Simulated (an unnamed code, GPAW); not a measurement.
**Accuracy in the optics of ZrCl (model structure)**

Aim: to see which settings the spectrum of ZrCl (model structure) depends on. The cell was made here by substitution or stacking, whether or not such a phase is known. The cell is first relaxed with the unnamed code.

Program: GPAW 26.7.0. Level of theory: DFT, PBE, plane-wave PAW (GPAW data sets), scalar-relativistic, RPA, optical limit. Results are calculated unless marked as measured.

## (1) Set-up

The cell holds 4 atoms: 2 Zr and 2 Cl. Its edges and angles: a = 3.265 Å, b = 3.265 Å, c = 35.786 Å, α = 90.0°, β = 90.0°, γ = 120.0°. All Br replaced by Cl in a single layer of ZrBr. Vacuum lies along c. The height across the vacuum is the one that the program set for its solve, not the one typed.

## (2) Relaxation

The structure was built or cut out here, so it is relaxed before any spectrum is computed.

This step: DFT, PBE, plane-wave PAW, default files, scalar-relativistic, relaxation (unnamed code).

File input.yaml:

```yaml
crystal:
  lattice:
    - [3.264688604, 5.8e-09, 0.0]
    - [-1.632344307, 2.8273032636, 0.0]
    - [0.0, 0.0, 22.34130055]
  atoms:
    - { symbol: Zr, position: [0.0, 0.0, 0.55217765] }
    - { symbol: Zr, position: [0.3333333333, 0.6666666667, 0.44782235] }
    - { symbol: Cl, position: [0.0, 0.0, 0.36587472] }
    - { symbol: Cl, position: [0.3333333333, 0.6666666667, 0.63412528] }
  periodic: [true, true, false]
kpoints:
  mp_grid: { grid: [8, 8, 1] }
scf:
  occupations: { method: fermi_dirac, width: 0.05 }
hamiltonian:
  xc: pbe
output:
  forces: true
  stress: true
relax:
  f_tol: 0.02
  max_steps: 50
  cell: {}
```

Started as:

```console
> dft run input.yaml --threads 1 --pin off --max-ram 4096MiB --backend cpu --events-out ev --progress --plain --runs-dir out
```

Numbers of over 12 decimals in the logs are rounded to 6 here.

Log:

```text
[...]
cell:  # Å, volume = 348.1377 Å³
    - [3.351605, 5.9408135910816226e-9, 0]
    - [-1.675803, 2.902575, 0]
    - [0, 0, 35.786133]
  atoms:
    - { symbol: Zr, position: [-2.6716151195233386e-17, -4.521986827770463e-17, 0.347287] }
    - { symbol: Zr, position: [0.333333, 0.666667, 0.277013] }
    - { symbol: Cl, position: [-2.8437500455258253e-17, -4.6941217537729486e-17, 0.226735] }
    - { symbol: Cl, position: [0.333333, 0.666667, 0.397566] }
[key lines of the parts left out:]
SCF converged after 6 iterations
Free energy (F): -10531.665405 eV
Fermi energy:    -4.462325 eV
P = ½ c Tr σ = -0.0043 N/m
```

Run time: 23 s. Hardware: 1 thread of Arm Neoverse V2, shared host; peak memory 0.5 GiB.

With the open boundary the program solves in a cell lengthened to 35.8 Å along the normal; volumes below are of that cell.

Relaxation path:

```csv
step,energy less that of the first step (eV),largest force component (eV/Å),volume (Å³)
1,0.0000,1.5335,330.32
2,-0.0798,1.3734,340.11
3,-0.2170,0.1806,345.29
4,-0.2211,0.0198,349.06
5,-0.2214,0.0080,348.14
6*,-0.2218,0.0078,348.14
```

Relaxation steps marked * repeat the geometry before them on a plane-wave basis chosen anew for their cell, so energy and pressure can jump there.

Forces are held to the 12 operations that the run works with; a distortion that breaks them can't arise in this run.

```
cell as run  before  after  change
      a (Å)   3.265  3.352  +2.7 %
      b (Å)   3.265  3.352  +2.7 %
```

The atoms that moved most (Å, along periodic axes as changes of fractional coordinates times the final cell, across vacuum about the mean position):

| atom | dx | dy | dz | length |
| --- | --- | --- | --- | --- |
| Zr2 | 0.000 | 0.000 | -0.092 | 0.092 |
| Zr1 | 0.000 | 0.000 | 0.092 | 0.092 |
| Cl4 | 0.000 | 0.000 | 0.060 | 0.060 |
| Cl3 | 0.000 | 0.000 | -0.060 | 0.060 |

The relaxed structure:

```
Zr Cl
1.0
     3.35161    0.00000    0.00000
    -1.67580    2.90258    0.00000
     0.00000    0.00000   35.78613
Zr Cl
2 2
Cartesian
  0.0000 0.0000 12.4281
  0.0000 1.9351 9.9132
  0.0000 0.0000 8.1140
  0.0000 1.9351 14.2273
```

The relaxation ends with a largest force component of 0.0078 eV/Å.

## (3) Ground state

First the ground state: is it a metal or has it a gap?

This step: DFT, PBE, plane-wave PAW (GPAW data sets), scalar-relativistic, ground state (GPAW 26.7.0).

The cell differs from the one that the last finished run ended in (c 35.786 → 22.341 Å).

File gs.py:

```python
from ase import Atoms
from ase.dft.bandgap import bandgap
from gpaw import GPAW, PW, FermiDirac

atoms = Atoms(['Zr', 'Zr', 'Cl', 'Cl'],
              cell=[[3.351605216718, 0.000000005923, 0.000000000000],
                    [-1.675802613489, 2.902575258173, 0.000000000000],
                    [0.000000000000, 0.000000000000, 22.341300550000]],
              scaled_positions=[[1.000000000000, 1.000000000000, 0.556281932600],
                                [0.333333333333, 0.666666666667, 0.443718067400],
                                [1.000000000000, 1.000000000000, 0.363182064100],
                                [0.333333333333, 0.666666666667, 0.636817935900]],
              pbc=[True, True, False])
atoms.calc = GPAW(mode=PW(450), xc='PBE', kpts={'size': (8, 8, 1), 'gamma': True},
                  occupations=FermiDirac(0.05), maxiter=150, txt='gs.txt')
print('energy (eV)', atoms.get_potential_energy())
print('Fermi level (eV)', atoms.calc.get_fermi_level())
print('valence electrons', atoms.calc.get_number_of_electrons())
print('gap (eV)', bandgap(atoms.calc, output=None)[0])
print('direct gap (eV)', bandgap(atoms.calc, direct=True, output=None)[0])
atoms.calc.write('gs.gpw')
```

Started as:

```console
> OMP_NUM_THREADS=1 python gs.py
```

Log:

```text
__  _  _
 | _ |_)|_||  |
 |__||  | ||/\| - 26.7.0

Versions:
  Python: 3.12.14
  ASE:    3.29.0
  Numpy:  2.5.5
  Scipy:  1.18.1
  Libxc:  7.0.0

Input parameters:
  mode=PW(ecut=450.000000),
  kpts=MonkhorstPack(size=(8, 8, 1), gamma=True),
  maxiter=150,
  occupations=Occupations(name='fermi-dirac', width=0.05, fixmagmom=False),
  xc=XC(name='PBE')

Diagonalizing LCAO Hamiltonian
Converting LCAO to pw mode

       Cl
[...]
|          0 |       -48.778 |     2.000 |
|        ... |               |           |
|         10 |        -5.913 |     2.000 |
|         11 |        -5.603 |     2.000 |
[...]
|         25 |         3.607 |     0.000 |
|         26 |         3.607 |     0.000 |

No gap
No difference between direct/indirect transitions
vacuum-level: 4.866  # V

--- standard output ---
energy (eV) -23.346289
Fermi level (eV) 0.400974
valence electrons 38.0
gap (eV) 0.0
direct gap (eV) 0.0
[key lines of the parts left out:]
Converged in 10 steps
Free energy:     -23.357304
dipole moment: (-16.887875, -18.860690, 0.000037)  # |e|*Ang
```

Read-outs, printed or worked out from the files:

| Quantity | Value |
| --- | --- |
| energy | -23.35 eV |
| Fermi energy | 0.4010 eV |
| electrons | 38 |

There are states at the Fermi level within the smearing, so the occupations stay smeared and the carriers get a Drude term.

## (4) Bands for the response

The response needs many more empty bands than the density does.

This step: DFT, PBE, plane-wave PAW (GPAW data sets), scalar-relativistic, bands at fixed density (GPAW 26.7.0).

File nscf.py:

```python
from ase.dft.bandgap import bandgap
from gpaw import GPAW, FermiDirac

calc = GPAW('gs.gpw').fixed_density(kpts={'size': (30, 30, 1), 'gamma': True}, nbands=66, convergence={'bands': 60},
                                    occupations=FermiDirac(0.05), txt='nscf.txt')
print('gap (eV)', bandgap(calc, output=None)[0])
print('direct gap (eV)', bandgap(calc, direct=True, output=None)[0])
print('top band over the Fermi level (eV)', min(calc.get_eigenvalues(kpt=k)[59] for k in range(len(calc.get_ibz_k_points()))) - calc.get_fermi_level())
calc.write('full.gpw', mode='all')
```

Started as:

```console
> OMP_NUM_THREADS=1 python nscf.py
```

Log:

```text
Diagonalizing LCAO Hamiltonian
Converting LCAO to pw mode
convergence criteria:
- Maximum integral of absolute [eigenst]ate change: 4e-08 eV^2 / valence electron
maximum number of iterations: 150

SCF iterations
|iter     |      energy | eigst |  dens |
|iter:   1||             | +3.18 |       |
|iter:   2||             | +2.04 |       |
|iter:   3||             | +1.22 |       |
[...]
|iter:  16||             | -6.62 |       |
|iter:  17||             | -7.02 |       |
|iter:  18||             | -7.41c|       |
SCF steps: 18
  __  _  _
 | _ |_)|_||  |
 |__||  | ||/\| - 26.7.0

Versions:
  Python: 3.12.14
  ASE:    3.29.0
  Numpy:  2.5.5
  Scipy:  1.18.1
  Libxc:  7.0.0

Input parameters:
  mode=PW(ecut=450.000000),
  convergence={'bands': 60},
  gpts=array([ 18,  18, 112]),
  kpts=MonkhorstPack(size=(30, 30, 1), gamma=True),
  maxiter=150,
  nbands=66,
  occupations=Occupations(name='fermi-dirac', width=0.05, fixmagmom=False),
  parallel={},
  xc=XC(name='PBE')

--- standard output ---
gap (eV) 0.0
direct gap (eV) 0.0
top band over the Fermi level (eV) 16.466294
```

## (5) Dielectric function, RPA

Transitions between filled and empty bands, summed over the zone, give the optical response, so mesh, band count and broadening shape it.

The induced potential is part of this response.

This step: DFT, PBE, plane-wave PAW (GPAW data sets), scalar-relativistic, RPA, optical limit (GPAW 26.7.0).

File df.py:

```python
from gpaw.response.df import DielectricFunction

df = DielectricFunction('full.gpw', frequencies={'type': 'nonlinear', 'domega0': 0.03, 'omega2': 8},
                        ecut=50,
                        eta=0.05,
                        nbands=60,
                        truncation='2D',
                        rate=0.05,
                        txt='df.txt')
for direction in ['x', 'z']:
    df.get_polarizability(xc='RPA', direction=direction, filename=f'df_{direction}.csv')
```

Started as:

```console
> OMP_NUM_THREADS=1 python df.py
```

Log:

```text
Using integrator: PointIntegrator
NonLinearFrequencyDescriptor(from 0.000 to 70.275 eV, 506 points)
Nonperiodic BCs:  [False False  True]
Using integrator: PointIntegrator
NonLinearFrequencyDescriptor(from 0.000 to 70.275 eV, 506 points)
Nonperiodic BCs:  [False False  True]
Using integrator: PointIntegrator

Calculating chi0 body with:
    Ground state adapter containing:
    Number of spins: 1
    Number of kpoints: 900
    Number of irreducible kpoints: 91
    Number of completely occupied states: 18
    Number of partially occupied states: 20

[...]
Integral kind: spectral function wings

Calculating drude chi0 with:
    Number of frequency points:506
    Plasma frequency decay rate: 0.05 eV

    Ground state adapter containing:
    Number of spins: 1
    Number of kpoints: 900
    Number of irreducible kpoints: 91
    Number of completely occupied states: 18
    Number of partially occupied states: 20

Symmetries of q_c:
    Direct symmetries (Uq -> q): 6
    Indirect symmetries (TUq -> q): 6
In total 12 allowed symmetries.

91 groups of equivalent kpoints. 89.888889% reduction.

Integral kind: intraband
Plasma frequency:
[[1.7 +0.j 0.  +0.j 0.  +0.j]
 [0.  +0.j 1.7 +0.j 0.  +0.j]
 [0.  +0.j 0.  +0.j 0.02-0.j]]
```

The absorbance of the free sheet, E ∥ x has structure finer than the step of the table below, so its rows give means over 0.5 eV, whole bins alone (the curve runs from 0.305 to 15.0 eV). Peaks (eV: height): 1.84: 14.3, 4.47: 14.5, 5.61: 13.7, 7.55: 14.2, 7.97: 15.4, 8.83: 12.9, 11.87: 13.0.

Sum at mesh points, not converged in k. Absorbance of the free sheet, E ∥ x against photon energy; means over each step:

photon energy (eV), absorbance of the free sheet, E ∥ x (%) and a bar from the least value:
```
      1.0        8.5 #############
      1.5        9.5 #################
      2.0       11.1 ######################
      2.5        6.3 #####
      3.0        5.6 ###
      3.5        4.8 
      4.0       10.1 ###################
      4.5       12.9 #############################
      5.0       11.2 #######################
      5.5       12.9 #############################
      6.0        6.4 ######
      6.5        5.0 #
      7.0        8.3 #############
      7.5       13.1 ##############################
      8.0       13.2 ##############################
      8.5       10.8 #####################
      9.0       12.2 ##########################
      9.5       10.2 ###################
     10.0       10.5 ####################
     10.5        8.3 #############
     11.0        8.0 ###########
     11.5        9.2 ################
     12.0       10.7 #####################
     12.5        8.6 ##############
     13.0        7.9 ###########
     13.5        8.8 ##############
     14.0        8.5 #############
     14.5        8.1 ############
```

## (6) Fewer bands

Transitions reach only as high as the empty bands summed, and the bands left out also lower the static response.

Edit df.py of step 5 so:

```diff
@@ -5,3 +5,3 @@
                         eta=0.05,
-                        nbands=60,
+                        nbands=32,
                         truncation='2D',
@@ -9,3 +9,3 @@
                         txt='df.txt')
-for direction in ['x', 'z']:
+for direction in ['x']:
     df.get_polarizability(xc='RPA', direction=direction, filename=f'df_{direction}.csv')
```

Started as:

```console
> OMP_NUM_THREADS=1 python df.py
```

Log:

```text
Using integrator: PointIntegrator
NonLinearFrequencyDescriptor(from 0.000 to 58.017 eV, 484 points)
Nonperiodic BCs:  [False False  True]
Using integrator: PointIntegrator
NonLinearFrequencyDescriptor(from 0.000 to 58.017 eV, 484 points)
Nonperiodic BCs:  [False False  True]
Using integrator: PointIntegrator

Calculating chi0 body with:
    Ground state adapter containing:
    Number of spins: 1
    Number of kpoints: 900
    Number of irreducible kpoints: 91
    Number of completely occupied states: 18
    Number of partially occupied states: 20

[...]
Integral kind: spectral function wings

Calculating drude chi0 with:
    Number of frequency points:484
    Plasma frequency decay rate: 0.05 eV

    Ground state adapter containing:
    Number of spins: 1
    Number of kpoints: 900
    Number of irreducible kpoints: 91
    Number of completely occupied states: 18
    Number of partially occupied states: 20

Symmetries of q_c:
    Direct symmetries (Uq -> q): 6
    Indirect symmetries (TUq -> q): 6
In total 12 allowed symmetries.

91 groups of equivalent kpoints. 89.888889% reduction.

Integral kind: intraband
Plasma frequency:
[[1.7 +0.j 0.  +0.j 0.  +0.j]
 [0.  +0.j 1.7 +0.j 0.  +0.j]
 [0.  +0.j 0.  +0.j 0.02-0.j]]
```

The runs together. The absorbance of the free sheet by photon energy; read off at these points:

```csv
photon energy (eV),base run (%),fewer bands (%)
0.50,3.39,3.39
1.00,9.75,9.76
1.50,9.89,9.88
1.84,14.3,14.3
2.00,10.7,10.7
2.50,5.59,5.64
3.00,5.77,5.77
3.50,4.21,4.14
4.00,9.57,9.47
4.50,14.3,14.4
5.00,10.9,11.1
5.50,12.8,13.1
5.61,13.6,-
6.00,5.82,-
6.50,5.39,-
7.00,8.82,-
7.50,14.0,-
8.00,15.0,-
8.50,11.1,-
9.00,12.5,-
9.50,9.94,-
10.00,11.3,-
10.50,8.50,-
11.00,8.13,-
11.50,8.98,-
12.00,10.8,-
12.50,8.86,-
13.00,7.98,-
13.50,8.76,-
14.00,8.85,-
14.50,7.91,-
```

The most distinct maxima of the absorbance of the free sheet (base run) lie at 1.84, 4.47, 5.61, 7.55 and 7.97 eV, the highest at 7.97 eV.

## (7) Carrier damping, 0.01 eV

The Drude term's damping is changed.

Edit df.py of step 6 so:

```diff
@@ -5,5 +5,5 @@
                         eta=0.05,
-                        nbands=32,
+                        nbands=60,
                         truncation='2D',
-                        rate=0.05,
+                        rate=0.01,
                         txt='df.txt')
```

Started as:

```console
> OMP_NUM_THREADS=1 python df.py
```

Log:

```text
Using integrator: PointIntegrator
NonLinearFrequencyDescriptor(from 0.000 to 70.275 eV, 506 points)
Nonperiodic BCs:  [False False  True]
Using integrator: PointIntegrator
NonLinearFrequencyDescriptor(from 0.000 to 70.275 eV, 506 points)
Nonperiodic BCs:  [False False  True]
Using integrator: PointIntegrator

Calculating chi0 body with:
    Ground state adapter containing:
    Number of spins: 1
    Number of kpoints: 900
    Number of irreducible kpoints: 91
    Number of completely occupied states: 18
    Number of partially occupied states: 20

[...]
Integral kind: spectral function wings

Calculating drude chi0 with:
    Number of frequency points:506
    Plasma frequency decay rate: 0.01 eV

    Ground state adapter containing:
    Number of spins: 1
    Number of kpoints: 900
    Number of irreducible kpoints: 91
    Number of completely occupied states: 18
    Number of partially occupied states: 20

Symmetries of q_c:
    Direct symmetries (Uq -> q): 6
    Indirect symmetries (TUq -> q): 6
In total 12 allowed symmetries.

91 groups of equivalent kpoints. 89.888889% reduction.

Integral kind: intraband
Plasma frequency:
[[1.7 +0.j 0.  +0.j 0.  +0.j]
 [0.  +0.j 1.7 +0.j 0.  +0.j]
 [0.  +0.j 0.  +0.j 0.02-0.j]]
```

The absorbance of the free sheet has structure finer than the step of the table below, so its rows give means over 0.5 eV, whole bins alone (the curve runs from 0.305 to 15.0 eV). Peaks (eV: height): base run 1.84: 14.3, 4.47: 14.5, 5.61: 13.7, 7.55: 14.2, 7.97: 15.4, 8.83: 12.9, 11.87: 13.0; carrier damping, 0.01 eV 1.84: 14.2, 4.47: 14.5, 5.61: 13.7, 7.55: 14.2, 7.97: 15.4, 8.83: 12.9, 11.87: 13.0.

The runs together. Table of absorbance of the free sheet by photon energy; means over each step:

```csv
photon energy (eV),base run (%),"carrier damping, 0.01 eV (%)"
1.0,8.53,8.29
1.5,9.50,9.41
2.0,11.1,11.0
2.5,6.32,6.28
3.0,5.61,5.58
3.5,4.79,4.77
4.0,10.1,10.1
4.5,12.9,12.9
5.0,11.2,11.2
5.5,12.9,12.9
6.0,6.42,6.42
6.5,5.01,5.01
7.0,8.34,8.34
7.5,13.1,13.1
8.0,13.2,13.2
8.5,10.8,10.8
9.0,12.2,12.2
9.5,10.2,10.2
10.0,10.5,10.5
10.5,8.33,8.33
11.0,7.97,7.97
11.5,9.18,9.18
12.0,10.7,10.7
12.5,8.58,8.58
13.0,7.91,7.90
13.5,8.77,8.77
14.0,8.49,8.49
14.5,8.09,8.09
```

(Continued in part 2 of 2.)

[Machine, clock and banner lines and Python warnings are left out of the logs.]

[Logs are printed without paths, hosts, clocks, repeated set-up lines and the standing remarks that a program may print on its own settings, such as how far it seeks lower states.]

[Hosts, paths, dates, database ids (printed as entryN), source tags and the programs' standing remarks are cut or masked in the printed files.]
